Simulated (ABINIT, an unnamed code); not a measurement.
# TlBr (Pm-3m): Raman and infrared activity, part 3 of 3

Wanted: vibrational spectra of TlBr (Pm-3m) from linear and non-linear response.

ABINIT 10.8.3; DFT LDA, scalar-relativistic, plane waves, HGH norm-conserving pseudopotentials.

So far, mean static dielectric tensor (ions relaxed, fixed cell): step 6 (modes with the sum rule) 113.

## 8. The same in the unnamed code

The same cell goes through another code, with its own cutoff. The potentials differ. Its k mesh is centred on Γ.

This step: DFT LDA, scalar-relativistic, plane waves, PseudoDojo norm-conserving pseudopotentials (unnamed code).

input.yaml

```yaml
crystal:
  lattice:
    - [3.8054492618, 0.0, 0.0]
    - [0.0, 3.8054492618, 0.0]
    - [0.0, 0.0, 3.8054492618]
  atoms:
    - { symbol: Tl, position: [0.0, 0.0, 0.0] }
    - { symbol: Br, position: [0.5, 0.5, 0.5] }
kpoints:
  mp_grid: { grid: [8, 8, 8] }
hamiltonian:
  xc: lda
  pseudopotentials: { kind: nc, accuracy: standard }
scf:
  occupations: { method: fixed }
output:
  eigenvalues: true
phonons:
  method: dfpt
  dielectric: true
  rigid_motions: translations
  raman: true
```

Command:

```
dft run input.yaml --threads 2 --pin off --max-ram 4096MiB --backend cpu --events-out ev --progress --plain --runs-dir out
```

The log of the run:

```text
Engine: dft, aarch64-unknown-linux-gnu
Pseudopotentials: kind: nc
Pseudopotential: Tl, nc, valence charge 13, recommended cutoff 843.552974 eV (normal), Tl.nc.paw (PseudoDojo's, or run here from an input of PseudoDojo's; its table is named by hamiltonian.pseudopotentials.accuracy)
Pseudopotential: Br, nc, valence charge 7, recommended cutoff 598.650497 eV (normal), Br.nc.paw (PseudoDojo's, or run here from an input of PseudoDojo's; its table is named by hamiltonian.pseudopotentials.accuracy)
Functional definition: SPW92
  exchange = slater_x
  correlation = pw_c
Crystal: 2 atoms, lattice volume = 55.108 Å³
Basis set: ecut = 843.552974 eV, 3071 PW (Γ), exchange–correlation on 80×80×80 points (8 copies of the dense FFT grid, shifted against one another)
Bands: 14, of which v1, the nominal top of the filled ones, is band 10 counted from 1 (9 counted from 0)
Symmetry: 48 space group operations
k-points: 75 of 512 (irreducible under 8 space group operations, time reversal used)
Non-local potential: Tl, projectors of the file, l = 0: 2, l = 1: 2, l = 2: 2
Non-local potential: Br, projectors of the file, l = 0: 2, l = 1: 2, l = 2: 2
Initial density: superposition of atomic densities (chi_scale 0.1, normalization cell, long waves kept (reshape's long-wave potential 0.00 eV rms))
Initial wavefunctions: pseudopotential atomic-orbital guess
Functional: x = slater, c = lda
SCF iter   1: F=—  HF=-2082.495690 eV  |F-HF|=—  |Δ(HF+E_count)|=         —  Δρ=3.47e-2  dr2=1.26e0  ethr=3.10e-3  ⟨swp⟩=4.9  Hψ=5590  notcnv=0  defer=140
preconditioner: auto → none  [insulator: Δε(μ)=0.853 eV  Ē_g=13.803 eV  n_scr=6 (ndim 8)  ℏωp=22.4 eV  f_vac=0.000  ε∞_Penn≈3.6]
SCF iter   2: F=—  HF=-2082.045864 eV  |F-HF|=—  |Δ(HF+E_count)|=   4.50e-1  Δρ=1.02e-2  dr2=9.25e-2  ethr=3.10e-3  ⟨swp⟩=3.0  Hψ=2653  notcnv=0  defer=144
SCF iter   3: F=—  HF=-2082.014090 eV  |F-HF|=—  |Δ(HF+E_count)|=   3.18e-2  Δρ=2.92e-3  dr2=3.15e-3  ethr=4.63e-4  ⟨swp⟩=2.6  Hψ=2536  notcnv=0  defer=143
SCF iter   4: F=—  HF=-2082.013401 eV  |F-HF|=—  |Δ(HF+E_count)|=   6.88e-4  Δρ=5.89e-4  dr2=1.20e-4  ethr=1.58e-5  ⟨swp⟩=3.0  Hψ=1648  notcnv=0  defer=142
SCF iter   5: F=—  HF=-2082.013393 eV  |F-HF|=—  |Δ(HF+E_count)|=   8.61e-6  Δρ=4.26e-5  dr2=8.02e-7  ethr=6.01e-7  ⟨swp⟩=1.9  Hψ=1682  notcnv=0  defer=113
SCF iter   6: F=—  HF=-2082.013394 eV  |F-HF|=—  |Δ(HF+E_count)|=   9.77e-7  Δρ=9.61e-6  dr2=4.29e-8  ethr=4.01e-9  ⟨swp⟩=2.0  Hψ=1728  notcnv=0  defer=25
SCF iter   7: F=—  HF=-2082.013394 eV  |F-HF|=—  |Δ(HF+E_count)|=   1.61e-8  Δρ=9.46e-7  dr2=9.09e-10  ethr=2.14e-10  ⟨swp⟩=2.0  Hψ=1695  notcnv=0  defer=25
SCF iter   8: F=-2082.013394 eV  HF=-2082.013394 eV  |F-HF|=5.68e-11  |Δ(HF+E_count)|=  1.85e-10  Δρ=3.77e-7  dr2=8.75e-11  ethr=1.00e-12  ⟨swp⟩=10.9  Hψ=8079  notcnv=0
SCF 1 converged in 8 iterations: F = -2082.013394 eV  dr2 = 8.75e-11
DFPT response loops at Γ: preconditioner auto → none (the input reference at scf.mixing.eps_inf says where Resta's filter doesn't serve); β = 0.50; Broyden in place of MSR1
── the response to a field inside a basis, on 10×10×10 k-points: an SCF that follows is theirs, and a resumed run solves both again ──
Bands: 11, of which v1, the nominal top of the filled ones, is band 10 counted from 1 (9 counted from 0)
k-points: 35
Initial density: handed on by an earlier stage of this run
Initial wavefunctions: pseudopotential atomic-orbital guess (no wavefunctions were taken with the density)
Eigensolver: Dense (35 Hₖ)
SCF iter   1: F=—  HF=-2082.011489 eV  |F-HF|=—  |Δ(HF+E_count)|=         —  Δρ=6.65e-5  dr2=4.20e-7  ethr=1.00e-1
preconditioner: auto → none  [insulator: Δε(μ)=1.393 eV  Ē_g=10.995 eV  n_scr=6 (ndim 8)  ℏωp=22.4 eV  f_vac=0.000  ε∞_Penn≈5.1]
SCF iter   2: F=—  HF=-2082.011489 eV  |F-HF|=—  |Δ(HF+E_count)|=   4.84e-7  Δρ=3.35e-5  dr2=8.64e-8  ethr=2.10e-9
SCF iter   3: F=—  HF=-2082.011490 eV  |F-HF|=—  |Δ(HF+E_count)|=   1.71e-7  Δρ=7.63e-6  dr2=1.91e-8  ethr=4.32e-10
SCF iter   4: F=-2082.011490 eV  HF=-2082.011490 eV  |F-HF|=8.19e-12  |Δ(HF+E_count)|=   2.80e-9  Δρ=3.32e-7  dr2=1.55e-11  ethr=9.53e-11
SCF 1 converged in 4 iterations: F = -2082.011490 eV  dr2 = 1.55e-11
DFPT response loops at Γ: mixed as the last ones told, above
DFPT response loops at Γ: mixed as the last ones told, above
WARN: field response: ε∞ stands inside a basis, on 10×10×10 points; the force constants stand on the 8×8×8 k-mesh, whose period is 9.62 times the interband length at k = (0.0000, 0.0000, -0.5000), direct gap 1.291 eV, under 14: take them and everything formed from them as unconverged, and compare with a denser kpoints.mp_grid
SCF converged after 8 iterations
Free energy (F): -2082.013394 eV
Harris-Foulkes:  -2082.013394 eV  (|F-HF|=5.68e-11)
Internal energy: -2082.013394 eV  (E = F + TS)
E sigma→0 (E₀):  -2082.013394 eV
Fermi energy:    6.984070 eV
--- Per-component energies (eV) ---
  E_band       = -13.900947
  E_kinetic    = 973.145025
  E_local      = -1076.586373  (includes V_loc(G=0)·N_el)
  E_nonlocal   = -223.186703
  E_hartree    = 347.637080
  E_xc         = -656.637745
  E_vxc        = -382.547154  (∫ρ·V_xc dr)
  E_ewald      = -1446.384678
  E_smearing   = -0.000000  (= −TS)
  E_closure    = -0.000000  (closes the sum)
  Σ components = -2082.013394   (vs F -2082.013394, Δ=0.00e0)
--- Band table (eV; the first three rows and the last of 75) ---
  k-point 0: bands = [... 6 lower, 1.8140, 5.0524, 5.0524, 5.0524, 13.4605, 13.4605, 14.5260, 14.5260]
  k-point 1: bands = [... 6 lower, 1.5807, 5.1428, 5.1428, 5.2020, 12.7030, 13.5522, 14.2128, 14.2128]
  k-point 2: bands = [... 6 lower, 1.0652, 5.3746, 5.3746, 5.6397, 10.9636, 13.4859, 13.4859, 13.8117]
  k-point 74: bands = [... 6 lower, 4.0916, 4.3741, 4.3741, 4.3741, 8.3400, 8.3400, 8.3400, 20.4291]
--- Phonons (Γ-DFPT): 2 representative perturbations + reference, on 75 of 512 k-points (Σ response iterations 6) ---
  k mesh reduced under 8 symmetry operations, with k and −k counted as one. Each operation leaves every solved perturbation unchanged. A smaller set is not considered because the run solves the response to a homogeneous field
  ASR residual: 4.289e-4 → 0.000e0 eV/Å²; symmetrization residual: 8.184e-6 eV/Å²
  ASR residual per site (eV/Å²): 4.29e-4 2.83e-4
  Γ frequencies (cm⁻¹): 0.00 0.00 0.00 55.20 55.20 55.20
  ε∞ (high-frequency dielectric tensor):
        7.407160     0.000000     0.000000
        0.000000     7.407160     0.000000
        0.000000     0.000000     7.407160
  ε⁰ (static dielectric tensor: ions relaxed, cell fixed):
       33.343622     0.000000    -0.000000
        0.000000    33.343622     0.000000
       -0.000000     0.000000    33.343622
  ε⁰ − ε∞ (ionic part):
       25.936462    -0.000000    -0.000000
       -0.000000    25.936462     0.000000
       -0.000000     0.000000    25.936462
  softest optical mode at Γ: 55.20 cm⁻¹; the repairs (sum rule, projections) moved no ω² at Γ by more than (1.06 cm⁻¹)²
  Born effective charges Z* (e; rows j = field, columns β = displacement):
    site 0:
         2.25500   -0.00000    0.00000
         0.00000    2.25500    0.00000
         0.00000   -0.00000    2.25500
    site 1:
        -2.25500    0.00000    0.00000
        -0.00000   -2.25500   -0.00000
         0.00000    0.00000   -2.25500
  Z* charge neutrality: 1.264e-4 e pre-enforcement
  solved inside a basis spanned on kpoints, on 10×10×10 k-points transformed towards the longest dipole: ε∞ is read to err by 2.2e-2, Z* by 1.4e-2 e (field_mesh: kpoints solves on kpoints); Z* is corrected for what the basis lacks
  Raman tensors (in the event stream and the table raman_tensors.tsv): an entry may err by 1.3e-2 Å², one of the second-order susceptibility by 3.0e-19 pm/V (basis, points and sum rule); their sum over the sites missed zero by 1.002e-20 Å² ahead of its enforcement
  optical modes at Γ without the LO–TO term, one row a degenerate level:
      ω (cm⁻¹)  modes    IR ((D/Å)²/amu)  static Raman (Å⁴/amu)  depolarisation
         55.20      3             6.1266                 0.0000               —
  optical modes at Γ + LO–TO along q̂ = [1.0000, 0.0000, 0.0000]:
      ω (cm⁻¹)  modes    IR ((D/Å)²/amu)  static Raman (Å⁴/amu)  depolarisation
         55.20      2             4.0844                 0.0000               —
        117.12      1             2.0422                 0.0000               —
  optical modes at Γ + LO–TO along q̂ = [0.0000, 1.0000, 0.0000]:
      ω (cm⁻¹)  modes    IR ((D/Å)²/amu)  static Raman (Å⁴/amu)  depolarisation
         55.20      2             4.0844                 0.0000               —
        117.12      1             2.0422                 0.0000               —
  optical modes at Γ + LO–TO along q̂ = [0.0000, 0.0000, 1.0000]:
      ω (cm⁻¹)  modes    IR ((D/Å)²/amu)  static Raman (Å⁴/amu)  depolarisation
         55.20      2             4.0844                 0.0000               —
        117.12      1             2.0422                 0.0000               —
```

Run time: 3.6 min. Hardware: 2 threads of Arm Neoverse N1, shared host; peak memory 0.73 GiB.

Numbers from this step:

```yaml
gap_on_the_k_mesh: 1.291 eV
sum_rule_residual_before_enforcement: 4.29e-4 eV/Å²
miss_of_the_charge_sum_rule: 1.26e-4 e
estimated_error_of_the_dielectric_tensor: 0.02240
estimated_error_of_the_born_charges: 0.01356 e
highest_optical_zone_centre_mode_no_lo_to_term: 55.2 cm⁻¹
lowest_optical_zone_centre_mode: 55.2 cm⁻¹
mean_high_frequency_dielectric_constant: 7.407
largest_born_charge_in_size_third_of_the_trace: 2.255 e
mean_static_dielectric_constant: 33.34
highest_mode_moved_by_the_lo_to_term: 117.1 cm⁻¹
```

Transverse modes. Infrared lines, with heights relative to the strongest:

```tsv
position (cm⁻¹)	label	IR intensity ((D/Å)²/amu), degenerate modes summed, relative
55	T1u	100
```

The log warns that the force constants on this k mesh are to be taken as unconverged.

## 9. Side by side: ABINIT HGH and the unnamed code, PseudoDojo

Numbers from this step:

- root-mean-square difference: 26.7 cm⁻¹
- largest difference: 26.7 cm⁻¹

Optical modes, paired by symmetry label. Frequencies side by side, by row:

```tsv
q (reciprocal lattice)	mode	ABINIT HGH (cm⁻¹)	unnamed code, PseudoDojo (cm⁻¹)
0 0 0	4	28.5	55.2
0 0 0	5	28.5	55.2
0 0 0	6	28.5	55.2
```

The two runs side by side. Further quantities:

```tsv
quantity	ABINIT HGH	unnamed code, PseudoDojo
mean ε∞	7.579	7.407
largest Born charge in size (e; the first before, the second after the charge sum rule)	2.35	2.255
summed IR intensity ((D/Å)²/amu)	6.653	6.127
summed Raman activity (Å⁴/amu)	0	0
```

At the zone centre the largest difference (acoustic modes at Γ apart) is 94 % of the highest mode; the largest Born charge differs by 4.2 %.

## 10. Outcome

```
space group after relaxation                                           : Pm-3m
volume per atom                                                        : 27.6 Å³
highest optical zone-centre mode (no LO-TO term)                       : 28.5 cm⁻¹
highest mode moved by the LO-TO term                                   : 110.2 cm⁻¹
mean high-frequency dielectric constant                                : 7.58
largest Born charge in size (third of the trace)                       : 2.35 e
mean static dielectric constant                                        : 112.9
imaginary optical modes at the zone centre (no q mesh in this session) : none
largest difference from the unnamed code, PseudoDojo                             : 26.7 cm⁻¹
```

No mode is Raman active in this structure; the strongest infrared line lies at 28 cm⁻¹. At the LDA level the optical modes of TlBr (Pm-3m) at the zone centre (no LO-TO term) lie at 29 cm⁻¹. On other potentials, and in a cell that was not relaxed for them, the second run differs strongly on some modes. The base run prints -1.6 GPa, mostly the error of a finite basis; the relaxation, with a smoothed and higher cutoff, had brought the cell to rest. An error of this size shows a cutoff that is short for these files. Along the directions run, the highest mode that the macroscopic field moves lies at 110 cm⁻¹. Lattice motion raises the mean dielectric constant from 7.579 to 112.9. The Born charge of Tl is 2.350 e against a formal charge of +1: displacements drive charge along the bonds, a mark of mixed ionic and covalent bonding and of large LO-TO splittings. The Lyddane-Sachs-Teller relation holds: (ωLO/ωTO)² is 14.90 and ε₀/ε∞ is 14.90. ABINIT HGH and the unnamed code, PseudoDojo differ by 26.7 cm⁻¹ in the root mean square and by 26.7 cm⁻¹ at most, 93.7 % of the highest mode compared (acoustic modes at Γ left out); the two use different potentials, and the cell was not relaxed for the second set. These are harmonic frequencies at zero temperature: anharmonic shifts and linewidths and thermal expansion are left out. Spin-orbit coupling is left out, which can matter for the heavy elements here. The HGH files keep few electrons and have no core correction, which is cheap but rough for Tl. The unnamed code's log warns that force constants on this k mesh are to be taken as unconverged.

[Host names and launcher messages were left out of these logs when they were recorded.]

[Logs are printed without paths, hosts, clocks, repeated set-up lines and the standing remarks that a program may print on its own settings, such as how far it seeks lower states.]

[Hosts, paths, dates, database ids (printed as entryN), source tags and the programs' standing remarks are cut or masked in the printed files.]
